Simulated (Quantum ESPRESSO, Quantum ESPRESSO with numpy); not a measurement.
## Band extrema and thermoelectric coefficients of Mg2Ge

How do electrons and holes move in Mg2Ge? Find the band edges, their curvature and the transport coefficients against doping.

Main program and level: Quantum ESPRESSO 7.5; DFT LDA, scalar-relativistic, plane waves, PseudoDojo norm-conserving pseudopotentials.

This is a report of a sequence of runs, with most program output left out.

The database entry behind the starting cell differs from later determinations by our own check (0.1 to 0.3 % short, probably kX units), so it need not match the best structure at ambient conditions.

### Step 1. Set-up

The structure is cubic, space group Fm-3m (No. 225). Conventional cell: a = 6.378 Å, b = 6.378 Å, c = 6.378 Å, α = 90.00°, β = 90.00°, γ = 90.00°. Mg has 4 Ge at 2.76 Å nearest. Nearest to Ge lie 8 Mg at 2.76 Å. Farther neighbours are not listed.

### Step 2. A first look on a coarse mesh

A coarse mesh with broad smearing shows cheaply whether there is a gap and how far the cell is from rest. The later settings follow from it.

Contents of probe.in:

```
&control
   calculation = 'scf'
   prefix = 'x'
   outdir = './tmp'
   pseudo_dir = './pseudo'
   tprnfor = .true.
   tstress = .true.
   verbosity = 'high'
/
&system
   ibrav = 0
   nat = 3
   ntyp = 2
   ecutwfc = 84.0
   occupations = 'smearing'
   smearing = 'gaussian'
   degauss = 0.01
/
&electrons
   conv_thr = 1.0d-07
   mixing_beta = 0.7
   electron_maxstep = 100
/
ATOMIC_SPECIES
 Mg     24.3050  Mg.upf
 Ge     72.6300  Ge.upf
CELL_PARAMETERS angstrom
     0.000000000    3.189000000    3.189000000
     3.189000000    0.000000000    3.189000000
     3.189000000    3.189000000    0.000000000
ATOMIC_POSITIONS crystal
 Mg     0.250000000   0.250000000   0.250000000
 Mg     0.750000000   0.750000000   0.750000000
 Ge     0.000000000   0.000000000   0.000000000
K_POINTS automatic
 6 6 6 0 0 0
```

Launch:

```bash
$ OMP_NUM_THREADS=1 mpirun -n 4 pw.x -nk 4 -in probe.in > probe.out
```

Run time: 4 s. Hardware: 4 MPI ranks of Intel Xeon 6975P-C (Granite Rapids), shared host; peak memory 0.09 GiB; 15 s of CPU time.

Numbers from this step:

| Quantity | Value |
| --- | --- |
| free energy | -5655.2537 eV |
| energy per atom | -1885.0843 eV |
| volume per atom | 21.62 Å³ |
| pressure | -2.284 GPa |
| gap on the ground-state mesh | 0.1297 eV |

The cell starts stretched (-2.3 GPa), and the mesh shows a gap of 0.13 eV.

### Step 3. Ground state

The self-consistent density of the unstrained cell, on which its band runs build.

scf.in, as its differences from probe.in of step 2:

```diff
@@ -7,3 +7,2 @@
    tstress = .true.
-   verbosity = 'high'
 /
@@ -16,6 +15,6 @@
    smearing = 'gaussian'
-   degauss = 0.01
+   degauss = 0.002
 /
 &electrons
-   conv_thr = 1.0d-07
+   conv_thr = 1.0d-12
    mixing_beta = 0.7
@@ -35,2 +34,2 @@
 K_POINTS automatic
- 6 6 6 0 0 0
+ 10 10 10 0 0 0
```

Launch:

```bash
$ OMP_NUM_THREADS=1 mpirun -n 4 pw.x -nk 4 -in scf.in > scf.out
```

It took 14 s on 4 MPI ranks; peak memory 0.11 GiB.

Numbers from this step:

* free energy: -5655.2798 eV
* energy per atom: -1885.0933 eV
* pressure: -2.159 GPa
* gap on the ground-state mesh: 0.1376 eV

The run ends at a pressure of -2.16 GPa.

### Step 4. Band mesh and path

A mesh of 16×16×16 points at fixed density shows where the extrema lie and feeds the interpolation.

nscf.in, as its differences from scf.in of step 3:

```diff
@@ -1,3 +1,4 @@
 &control
-   calculation = 'scf'
+  verbosity = 'high'
+   calculation = 'nscf'
    prefix = 'x'
@@ -5,6 +6,5 @@
    pseudo_dir = './pseudo'
-   tprnfor = .true.
-   tstress = .true.
 /
 &system
+  nbnd = 26
    ibrav = 0
@@ -18,2 +18,4 @@
 &electrons
+  diago_full_acc = .true.
+  diago_thr_init = 1.0d-9
    conv_thr = 1.0d-12
@@ -34,2 +36,2 @@
 K_POINTS automatic
- 10 10 10 0 0 0
+ 16 16 16 0 0 0
```

Launch:

```bash
$ OMP_NUM_THREADS=1 mpirun -n 4 pw.x -nk 4 -in nscf.in > nscf.out
```

Run time: 22 s. Hardware: 4 MPI ranks; peak memory 0.08 GiB; 86 s of CPU time.

Numbers from this step:

* gap on the band mesh: 0.1376 eV

### Step 5. Curvature at the band edges

The curvature is taken from levels at small steps around each extremum, in 13 directions and at two step lengths.

bands.in, as its differences from nscf.in of step 4:

```diff
@@ -2,3 +2,3 @@
   verbosity = 'high'
-   calculation = 'nscf'
+   calculation = 'bands'
    prefix = 'x'
@@ -35,3 +35,12 @@
  Ge     0.000000000   0.000000000   0.000000000
-K_POINTS automatic
- 16 16 16 0 0 0
+K_POINTS crystal
+ 212
+   0.000000000 -0.500000000 -0.500000000 1
+   0.000000000 -0.479698195 -0.479698195 1
+   0.020301805 -0.500000000 -0.479698195 1
+   0.020301805 -0.479698195 -0.500000000 1
+   0.014355544 -0.485644456 -0.471288913 1
+  -0.014355544 -0.485644456 -0.500000000 1
+   0.014355544 -0.471288913 -0.485644456 1
+  -0.014355544 -0.500000000 -0.485644456 1
+      [... 204 more points cut here ...]
```

Launch:

```bash
$ OMP_NUM_THREADS=1 mpirun -n 4 pw.x -nk 4 -in bands.in > bands.out
```

Wall time 32 s (4 MPI ranks); peak memory 0.08 GiB; 2.1 min of CPU time.

This step gave:

```yaml
gap: 0.1376 eV
least_direct_gap_at_the_extrema: 0.8977 eV
```

Principal masses from central differences at 0.008 and 0.03 1/Å; none where several bands meet, where no mass tensor could be fitted or where the gap at the point is too small for a parabola; 0.04 and 0.08 1/Å away from Γ, extrapolated to zero step, since the plane-wave count jumps with k. Band extrema:

| band | point | k1 | k2 | k3 | valleys in the zone | degeneracy | E - E_VBM (eV) | direct gap there (eV) | m1 (m_e) | m2 (m_e) | m3 (m_e) | DOS mass of one valley (m_e) | conductivity mass (m_e) | non-parabolicity (1/eV) |
| --- | --- | --- | --- | --- | --- | --- | --- | --- | --- | --- | --- | --- | --- | --- |
| conduction | X | 0 | -0.5 | -0.5 | 3 | 1 | 0.1376 | 2.148 | 0.188 | 0.188 | 0.542 | 0.268 | 0.241 | - |
| conduction | Γ | 0 | 0 | 0 | 1 | 1 | 0.8977 | 0.8977 | 0.0636 | 0.0636 | 0.0636 | 0.0636 | 0.0636 | 1.3 |
| conduction | L | 0 | 0 | -0.5 | 4 | 1 | 0.9002 | 1.638 | 0.0948 | 0.0948 | 1.53 | 0.239 | 0.138 | 0.5 |
| valence | Γ | 0 | 0 | 0 | 1 | 3 | 0 | 0.8977 | - | - | - | - | - | - |

Cartesian directions of the cell. Directional masses, by row:

| band | point | branch from the edge | offset from the edge (eV) | m along 100 (m_e) | m along 010 (m_e) | m along 001 (m_e) | m along 110 (m_e) | m along 101 (m_e) | m along 011 (m_e) | m along 111 (m_e) |
| --- | --- | --- | --- | --- | --- | --- | --- | --- | --- | --- |
| conduction | X | 1 | 0 | 0.55 | 0.186 | 0.186 | 0.278 | 0.278 | 0.191 | 0.241 |
| conduction | Γ | 1 | 0 | 0.0636 | 0.0636 | 0.0636 | 0.0636 | 0.0636 | 0.0636 | 0.0637 |
| conduction | L | 1 | 0 | 0.138 | 0.138 | 0.138 | 0.253 | 0.095 | 0.095 | 0.106 |
| valence | Γ | 1 | 0 | 0.34 | 0.34 | 0.34 | 7.58 | 7.58 | 7.58 | 0.94 |
| valence | Γ | 2 | 0 | 0.34 | 0.34 | 0.34 | 0.34 | 0.34 | 0.34 | 0.94 |
| valence | Γ | 3 | 0 | 0.0662 | 0.0662 | 0.0662 | 0.0559 | 0.0559 | 0.0559 | 0.0531 |

Band alignment, in eV, zero at the valence-band maximum:

|  | energy (eV) |
| --- | --- |
| conduction X | 0.14 |
| conduction Γ | 0.90 |
| conduction L | 0.90 |
| valence Γ | 0.00 |
| valence Γ | 0.00 |
| valence Γ | 0.00 |

The refined gap is 0.138 eV, within a few meV of the value on the ground-state mesh. The valence top is threefold here, which spin–orbit coupling would split.

### Step 6. Transport from the interpolated bands

The bands are interpolated by star functions and summed on a fine mesh. With rigid bands and one relaxation time τ, the Seebeck coefficient is free of τ and the conductivities scale with it.

This step: DFT LDA, scalar-relativistic, plane waves, PseudoDojo norm-conserving pseudopotentials (Quantum ESPRESSO with numpy post-processing).

Numbers from this step:

```
hole density-of-states mass at 300 K     : 1.64 m_e, all valleys
electron density-of-states mass at 300 K : 0.599 m_e, all valleys; rough where light
gap used                                 : 0.1376 eV
```

Rigid bands, constant relaxation time; rows that the mesh does not resolve are left out; x, y and z agree. Transport, by row, the first 40 of 48 rows:

| T (K) | doping (cm^-3, + holes) | mu - E_VBM (eV) | S x (uV/K) | sigma/tau x (1/(Ω m s)) | kappa_e/tau x (W/(m K s)) | S² sigma/tau x (W/(m K² s)) | R_H, B along z (cm³/C) | Lorenz number (1e-8 V²/K²) | conductivity mass (m_e) | minority/majority carriers | mean S with tau ~ 1/DOS (uV/K) |
| --- | --- | --- | --- | --- | --- | --- | --- | --- | --- | --- | --- |
| 300 | -1.00e21 | 0.5339 | -40.7 | 8.16e19 | 6.01e14 | 1.35e11 | -0.0028 | 2.45 | 0.345 | 5.70e-11 | -16.4 |
| 300 | -3.00e20 | 0.3532 | -60 | 2.50e19 | 1.83e14 | 9.01e10 | -0.0104 | 2.43 | 0.338 | 2.00e-7 | -23.9 |
| 300 | -1.00e20 | 0.2509 | -94 | 9.00e18 | 6.20e13 | 7.96e10 | -0.0441 | 2.29 | 0.313 | 3.20e-5 | -49.9 |
| 300 | -3.00e19 | 0.1822 | -160.1 | 2.85e18 | 1.93e13 | 7.30e10 | -0.171 | 2.26 | 0.297 | 0.0015 | -107.9 |
| 300 | -1.00e19 | 0.1414 | -221.3 | 1.01e18 | 1.14e13 | 4.93e10 | -0.495 | 3.76 | 0.286 | 0.022 | -178.2 |
| 300 | -3.00e18 | 0.1108 | -178.3 | 4.30e17 | 1.68e13 | 1.37e10 | -0.833 | 13 | - | 0.19 | -230.5 |
| 300 | -1.00e18 | 0.0967 | -48.3 | 3.36e17 | 2.07e13 | 7.84e8 | -0.444 | 20.5 | - | 0.55 | -222.1 |
| 300 | -1.00e17 | 0.0896 | 44.9 | 3.22e17 | 2.15e13 | 6.50e8 | -0.0259 | 22.3 | - | 0.94 | -196.9 |
| 300 | 1.00e17 | 0.088 | 66.7 | 3.22e17 | 2.16e13 | 1.43e9 | 0.0759 | 22.3 | - | 0.94 | -188.7 |
| 300 | 1.00e18 | 0.0811 | 159.8 | 3.36e17 | 2.09e13 | 8.58e9 | 0.493 | 20.7 | - | 0.56 | -140.1 |
| 300 | 3.00e18 | 0.0677 | 290.6 | 4.29e17 | 1.72e13 | 3.62e10 | 0.884 | 13.4 | - | 0.2 | 1.9 |
| 300 | 1.00e19 | 0.0407 | 337 | 9.95e17 | 1.12e13 | 1.13e11 | 0.542 | 3.74 | 0.291 | 0.027 | 227.2 |
| 300 | 3.00e19 | 0.01 | 267.1 | 2.84e18 | 1.58e13 | 2.03e11 | 0.196 | 1.86 | 0.298 | 0.0028 | 224.7 |
| 300 | 1.00e20 | -0.0313 | 170.3 | 9.28e18 | 4.81e13 | 2.69e11 | 0.0568 | 1.73 | 0.304 | 1.70e-4 | 145.3 |
| 300 | 3.00e20 | -0.0895 | 90.3 | 2.60e19 | 1.57e14 | 2.12e11 | 0.0174 | 2.01 | 0.325 | 5.90e-6 | 70.5 |
| 300 | 1.00e21 | -0.2175 | 42.6 | 7.40e19 | 5.26e14 | 1.34e11 | 0.00463 | 2.37 | 0.381 | 1.30e-8 | 23.6 |
| 600 | -1.00e21 | 0.5235 | -78 | 8.23e19 | 1.20e15 | 5.01e11 | -0.00289 | 2.44 | 0.342 | 6.20e-6 | -36.4 |
| 600 | -3.00e20 | 0.3365 | -116.8 | 2.50e19 | 3.76e14 | 3.41e11 | -0.0104 | 2.51 | 0.338 | 7.70e-4 | -55.8 |
| 600 | -1.00e20 | 0.2262 | -159 | 9.04e18 | 1.82e14 | 2.28e11 | -0.036 | 3.35 | 0.318 | 0.019 | -98.9 |
| 600 | -3.00e19 | 0.1527 | -123.6 | 4.07e18 | 2.19e14 | 6.22e10 | -0.0596 | 8.98 | - | 0.21 | -132.8 |
| 600 | -1.00e19 | 0.1232 | -31.1 | 3.34e18 | 2.57e14 | 3.24e9 | -0.0265 | 12.9 | - | 0.58 | -120.8 |
| 600 | -3.00e18 | 0.1124 | 15.6 | 3.26e18 | 2.64e14 | 7.97e8 | -0.00358 | 13.5 | - | 0.85 | -106.6 |
| 600 | -1.00e18 | 0.1093 | 29.5 | 3.25e18 | 2.65e14 | 2.84e9 | 0.00345 | 13.6 | - | 0.95 | -101.3 |
| 600 | -1.00e17 | 0.108 | 35.8 | 3.25e18 | 2.65e14 | 4.17e9 | 0.00663 | 13.6 | - | 0.99 | -98.8 |
| 600 | 1.00e17 | 0.1077 | 37.2 | 3.25e18 | 2.65e14 | 4.50e9 | 0.00733 | 13.6 | - | 0.99 | -98.2 |
| 600 | 1.00e18 | 0.1063 | 43.4 | 3.26e18 | 2.65e14 | 6.15e9 | 0.0105 | 13.6 | - | 0.95 | -95.6 |
| 600 | 3.00e18 | 0.1033 | 57.2 | 3.27e18 | 2.65e14 | 1.07e10 | 0.0174 | 13.5 | - | 0.85 | -89.3 |
| 600 | 1.00e19 | 0.0929 | 102.6 | 3.38e18 | 2.59e14 | 3.56e10 | 0.0395 | 12.8 | - | 0.59 | -63.9 |
| 600 | 3.00e19 | 0.0667 | 189.2 | 4.16e18 | 2.24e14 | 1.49e11 | 0.0704 | 8.99 | - | 0.23 | 19.8 |
| 600 | 1.00e20 | 0.0091 | 218.7 | 9.03e18 | 1.70e14 | 4.32e11 | 0.0468 | 3.15 | 0.322 | 0.03 | 142.6 |
| 600 | 3.00e20 | -0.069 | 153.8 | 2.45e19 | 2.97e14 | 5.81e11 | 0.0167 | 2.01 | 0.345 | 0.0023 | 116.3 |
| 600 | 1.00e21 | -0.208 | 83.3 | 7.30e19 | 9.59e14 | 5.07e11 | 0.00457 | 2.19 | 0.386 | 4.70e-5 | 52.2 |
| 900 | -1.00e21 | 0.5072 | -111.2 | 8.31e19 | 1.81e15 | 1.03e12 | -0.003 | 2.42 | 0.339 | 4.10e-4 | -56.5 |
| 900 | -3.00e20 | 0.3107 | -156.3 | 2.58e19 | 7.54e14 | 6.31e11 | -0.00969 | 3.24 | 0.333 | 0.017 | -85.2 |
| 900 | -1.00e20 | 0.2006 | -134.2 | 1.19e19 | 7.96e14 | 2.15e11 | -0.0166 | 7.4 | - | 0.17 | -106 |
| 900 | -3.00e19 | 0.1469 | -43.4 | 9.31e18 | 9.40e14 | 1.75e10 | -0.00671 | 11.2 | - | 0.58 | -89.9 |
| 900 | -1.00e19 | 0.1307 | -3.2 | 9.06e18 | 9.61e14 | 92400000 | -2.91e-4 | 11.8 | - | 0.83 | -76.4 |
| 900 | -3.00e18 | 0.1251 | 11.5 | 9.04e18 | 9.64e14 | 1.19e9 | 0.00214 | 11.8 | - | 0.95 | -70.5 |
| 900 | -1.00e18 | 0.1235 | 15.7 | 9.04e18 | 9.64e14 | 2.22e9 | 0.00284 | 11.9 | - | 0.98 | -68.8 |
| 900 | -1.00e17 | 0.1228 | 17.6 | 9.04e18 | 9.64e14 | 2.79e9 | 0.00315 | 11.9 | - | 1 | -67.9 |

Mean of the diagonal. The Seebeck coefficient by p-type doping:

| p-type doping (cm^-3) | 300 K (μV/K) | 600 K (μV/K) | 900 K (μV/K) |
| --- | --- | --- | --- |
| 1.0e17 | 66.7 | 37.2 | 18 |
| 1.0e18 | 160 | 43.4 | 19.9 |
| 3.0e18 | 291 | 57.2 | 24 |
| 1.0e19 | 337 | 103 | 38.6 |
| 3.0e19 | 267 | 189 | 77.7 |
| 1.0e20 | 170 | 219 | 164 |
| 3.0e20 | 90.3 | 154 | 181 |
| 1.0e21 | 42.6 | 83.3 | 118 |

The density of states by energy, zero at the valence-band maximum; read off at these points:

energy (eV), density of states (states/eV/cell) and a bar:
```
    -1.50       1.67 ##########################
    -1.42       1.72 ##########################
    -1.40       1.58 ########################
    -1.30       1.58 ########################
    -1.20       1.69 ##########################
    -1.10       1.40 #####################
    -1.08       1.62 #########################
    -1.00       1.44 ######################
    -0.98       1.62 #########################
    -0.90       1.51 #######################
    -0.80       1.38 #####################
    -0.70       1.13 #################
    -0.60       0.90 ##############
    -0.50       0.76 ############
    -0.40       0.67 ##########
    -0.30       0.54 ########
    -0.20       0.42 #######
    -0.10       0.32 #####
     0.00       0.02 
     0.10       0.00 
     0.20       0.06 #
     0.30       0.12 ##
     0.40       0.23 ####
     0.50       0.33 #####
     0.60       0.46 #######
     0.70       0.49 #######
     0.80       0.60 #########
     0.90       0.59 #########
     1.00       0.75 ###########
     1.10       1.01 ###############
     1.20       1.00 ###############
     1.30       1.29 ####################
     1.40       1.34 #####################
     1.50       1.62 #########################
     1.56       1.96 ##############################
     1.60       1.85 ############################
```

The hot, lightly doped rows show conduction by both carriers. Its onset is set by the gap, which a semilocal level does not get right.

Settings: bands on 16×16×16 points, 940 star functions (5 a point), sums on 99×99×99; no shift of the gap.

The thermal density-of-states mass of electrons, 0.60 mₑ, agrees with 0.56 mₑ from the curvature and the valley count.

### Step 7. What came out

```yaml
gap: 0.138 eV, indirect
valence_band_maximum: Γ
conduction_band_minimum: X
electron_masses_m: 0.188, 0.188, 0.542
electron_valleys: 3
hole_masses_along_100_from_the_top_branch_down_m: 0.34, 0.34, 0.0662
hole_masses_along_111_from_the_top_branch_down_m: 0.94, 0.94, 0.0531
seebeck_coefficient_at_300_k_n_type_1e19_cm_minus3_x_y_z: -221, -221, -221 µV/K
seebeck_coefficient_at_300_k_p_type_1e19_cm_minus3_x_y_z: 337, 337, 337 µV/K
```

**Reading.** Mg2Ge has an indirect gap of 0.14 eV at this level, from Γ to X. The conduction valley is anisotropic: its heaviest mass is 2.9 times its lightest. The valence top is 3-fold degenerate, so holes have several branches whose masses depend on direction. Spin–orbit coupling, left out here, would split a branch off, which lowers the hole density of states and the p-type Seebeck coefficient. At 1e20 cm⁻³ and 300 K the power factor over τ is larger for holes, by a factor of 3.4; equal relaxation times are assumed, which favours heavy bands. At low doping and high temperature, carriers excited across this gap cut the Seebeck coefficient and raise the Lorenz number. Semilocal functionals usually give gaps that are too small, and light masses that are too light along with them. Spin–orbit coupling is left out, which can shift and split bands of the heavier elements.

[Launcher and loader lines and one remark on files are left out of these logs.]

[Logs are printed without paths, hosts, clocks, repeated set-up lines and the standing remarks that a program may print on its own settings, such as how far it seeks lower states.]

[Hosts, paths, dates, database ids (printed as entryN), source tags and the programs' standing remarks are cut or masked in the printed files.]
